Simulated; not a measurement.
# Ti2Sb: which magnetic order is lowest

A self-consistent run ends on one state, which hangs on the start. Several orders of Ti2Sb are therefore started and their energies compared.

Program: an electronic-structure code. Level of theory: LDA; plane-wave spin-polarised DFT, collinear, default PAW files, self-consistent single point. Results are calculated unless marked as measured.

This is a report of a sequence of runs, with most program output left out.

### 1. Starting point

Symmetry: I4/mmm, No. 139, tetragonal system. The conventional cell has a = 3.921 Å, b = 3.921 Å, c = 14.736 Å, α = 90.00°, β = 90.00°, γ = 90.00°. Ti has 5 Sb at 2.78 to 2.81 Å nearest. Nearest to Ti lie 4 Ti at 2.77 Å and 4 Sb at 2.85 Å. Sb has 9 Ti at 2.78 to 2.85 Å nearest. Farther neighbours are not listed.

### 2. Order 1, typed as ferro ++++

The density is converged from the given moments; the state reached depends on that start.

All moments start parallel, the simplest order.

input.yaml reads:

```yaml
crystal:
  lattice:
    - [-1.960377331, 1.960377331, 7.3682418652]
    - [1.960377331, -1.960377331, 7.3682418652]
    - [1.960377331, 1.960377331, -7.3682418652]
  atoms:
    - { symbol: Ti, position: [0.17098097, 0.17098097, 0.0], spin: 1.0 }
    - { symbol: Ti, position: [0.82901904, 0.82901904, 0.0], spin: 1.0 }
    - { symbol: Ti, position: [0.5, 0.0, 0.5], spin: 1.0 }
    - { symbol: Ti, position: [0.0, 0.5, 0.5], spin: 1.0 }
    - { symbol: Sb, position: [0.35965668, 0.35965668, 0.0] }
    - { symbol: Sb, position: [0.64034332, 0.64034332, 0.0] }
magnetization:
  spin_polarized: true
kpoints:
  mp_grid: { grid: [14, 14, 14] }
hamiltonian:
  xc: lda
scf:
  occupations: { method: fermi_dirac, width: 0.1 }
checkpoint:
  write: ground.run
  compress: false
  write_wavefunctions: false
  write_every: 100000
```

Started as:

```
> dft run input.yaml --threads 4 --pin off --max-ram 8192MiB --backend cpu --events-out ev --progress --plain --runs-dir out
```

It took 55 s on 4 threads of Arm Neoverse V2, shared host; peak memory 1.8 GiB.

The site moment vanishes on all atoms.

The run ends non-magnetic by the rule used here (no moment over 0.15 μB; the largest is 0.000).

### 3. Order 2, typed as antiferro +−+−

Now an order with opposed moments, at the same cutoff and smearing.

input.yaml, the sections that differ from step 2:

```yaml
crystal:
  lattice:
    - [-1.960377331, 1.960377331, 7.3682418652]
    - [1.960377331, -1.960377331, 7.3682418652]
    - [1.960377331, 1.960377331, -7.3682418652]
  atoms:
    - { symbol: Ti, position: [0.17098097, 0.17098097, 0.0], spin: 1.0 }
    - { symbol: Ti, position: [0.82901904, 0.82901904, 0.0], spin: -1.0 }
    - { symbol: Ti, position: [0.5, 0.0, 0.5], spin: 1.0 }
    - { symbol: Ti, position: [0.0, 0.5, 0.5], spin: -1.0 }
    - { symbol: Sb, position: [0.35965668, 0.35965668, 0.0] }
    - { symbol: Sb, position: [0.64034332, 0.64034332, 0.0] }
# magnetization, kpoints, hamiltonian, scf, checkpoint: as in step 2
```

The job ended after 5 min (4 threads; peak memory 4.4 GiB).

The run was cut off at the time limit after its SCF loop had closed; no result of it is taken.

### 4. Order 3, typed as antiferro q=(0,0,1/2) +−+−+−+−

Wavevectors q are in fractions of the reciprocal vectors of the first cell as typed.

The cell is doubled to 12 atoms to hold this order.

input.yaml reads:

```yaml
crystal:
  lattice:
    - [-1.960377331, 1.960377331, 7.3682418652]
    - [1.960377331, -1.960377331, 7.3682418652]
    - [3.920754662, 3.920754662, -14.7364837304]
  atoms:
    - { symbol: Ti, position: [0.17098097, 0.17098097, 0.0], spin: 1.0 }
    - { symbol: Ti, position: [0.17098097, 0.17098097, 0.5], spin: -1.0 }
    - { symbol: Ti, position: [0.82901904, 0.82901904, 0.0], spin: 1.0 }
    - { symbol: Ti, position: [0.82901904, 0.82901904, 0.5], spin: -1.0 }
    - { symbol: Ti, position: [0.5, 0.0, 0.25], spin: 1.0 }
    - { symbol: Ti, position: [0.5, 0.0, 0.75], spin: -1.0 }
    - { symbol: Ti, position: [0.0, 0.5, 0.25], spin: 1.0 }
    - { symbol: Ti, position: [0.0, 0.5, 0.75], spin: -1.0 }
    - { symbol: Sb, position: [0.35965668, 0.35965668, 0.0] }
    - { symbol: Sb, position: [0.35965668, 0.35965668, 0.5] }
    - { symbol: Sb, position: [0.64034332, 0.64034332, 0.0] }
    - { symbol: Sb, position: [0.64034332, 0.64034332, 0.5] }
magnetization:
  spin_polarized: true
kpoints:
  mp_grid: { grid: [14, 14, 7] }
hamiltonian:
  xc: lda
scf:
  occupations: { method: fermi_dirac, width: 0.1 }
checkpoint:
  write: ground.run
  compress: false
  write_wavefunctions: false
  write_every: 100000
```

It took 5 min on 4 threads; peak memory 7 GiB.

The run was cut off at the time limit after its SCF loop had closed; no result of it is taken.

### 5. Start 4: antiferro q=(1/2,1/2,1/2) +−+−+−−+

The cell is doubled to 12 atoms to hold this order.

input.yaml reads:

```yaml
crystal:
  lattice:
    - [-3.920754662, 3.920754662, 14.7364837304]
    - [0.0, 0.0, 14.7364837304]
    - [0.0, 3.920754662, 0.0]
  atoms:
    - { symbol: Ti, position: [0.0, 0.17098097, 0.0], spin: 1.0 }
    - { symbol: Ti, position: [0.5, 0.17098097, 0.0], spin: -1.0 }
    - { symbol: Ti, position: [0.0, 0.82901904, 0.0], spin: 1.0 }
    - { symbol: Ti, position: [0.5, 0.82901904, 0.0], spin: -1.0 }
    - { symbol: Ti, position: [0.0, 0.0, 0.5], spin: 1.0 }
    - { symbol: Ti, position: [0.5, 0.0, 0.5], spin: -1.0 }
    - { symbol: Ti, position: [0.5, 0.5, 0.5], spin: -1.0 }
    - { symbol: Ti, position: [0.0, 0.5, 0.5], spin: 1.0 }
    - { symbol: Sb, position: [0.0, 0.35965668, 0.0] }
    - { symbol: Sb, position: [0.5, 0.35965668, 0.0] }
    - { symbol: Sb, position: [0.0, 0.64034332, 0.0] }
    - { symbol: Sb, position: [0.5, 0.64034332, 0.0] }
magnetization:
  spin_polarized: true
kpoints:
  mp_grid: { grid: [7, 14, 14] }
hamiltonian:
  xc: lda
scf:
  occupations: { method: fermi_dirac, width: 0.1 }
checkpoint:
  write: ground.run
  compress: false
  write_wavefunctions: false
  write_every: 100000
```

Wall time 3.6 min (4 threads); peak memory 5.7 GiB; 14 min of CPU time.

The run ends non-magnetic by the rule used here (no moment over 0.15 μB; the largest is 0.000).

### 6. Start 5: antiferro q=(1/2,1/2,1/2) +−+−+−+−

This order needs a doubled cell of 12 atoms.

Edit input.yaml of step 5 so:

```diff
@@ -12,4 +12,4 @@
     - { symbol: Ti, position: [0.5, 0.0, 0.5], spin: -1.0 }
-    - { symbol: Ti, position: [0.5, 0.5, 0.5], spin: -1.0 }
-    - { symbol: Ti, position: [0.0, 0.5, 0.5], spin: 1.0 }
+    - { symbol: Ti, position: [0.5, 0.5, 0.5], spin: 1.0 }
+    - { symbol: Ti, position: [0.0, 0.5, 0.5], spin: -1.0 }
     - { symbol: Sb, position: [0.0, 0.35965668, 0.0] }
```

Wall time 5 min (4 threads); peak memory 5.7 GiB.

The run was cut off at the time limit after its SCF loop had closed; no result of it is taken.

### 7. What came out

```
lowest state found        : non-magnetic
starts that kept a moment : 0 of 2
```

**Reading.** None of the 2 starts keeps a moment, so these runs find no magnetism at this level; orders in larger cells may still exist. The runs' energies spread over under 0.001 meV an atom. Not in the ranking, since the run did not finish: «antiferro +−+−», «antiferro q=(0,0,1/2) +−+−+−+−» and «antiferro q=(1/2,1/2,1/2) +−+−+−+−».

What this leaves open: Only free energies at a smearing of 0.1 eV are compared; with states at the Fermi level the differences shift at zero width. Only the starts of this study were tried, which is no proof of the ground state: further patterns and wavevectors are not in the ranking. The cell is a computed entry of a database, at its computed volume; whether it is the phase that this substance takes at low temperature was not checked, so the results belong to this structure alone.

[Logs and program files are shortened in this print: banners, set-up blocks, solver, clock and traceback lines can be left out without a mark of their own.]

[Logs are printed without paths, hosts, clocks, repeated set-up lines and the standing remarks that a program may print on its own settings, such as how far it seeks lower states.]

[Hosts, paths, dates, database ids (printed as entryN), source tags and the programs' standing remarks are cut or masked in the printed files.]

[Where a cell is said to come from a database of computed structures, the database is the Materials Project.]
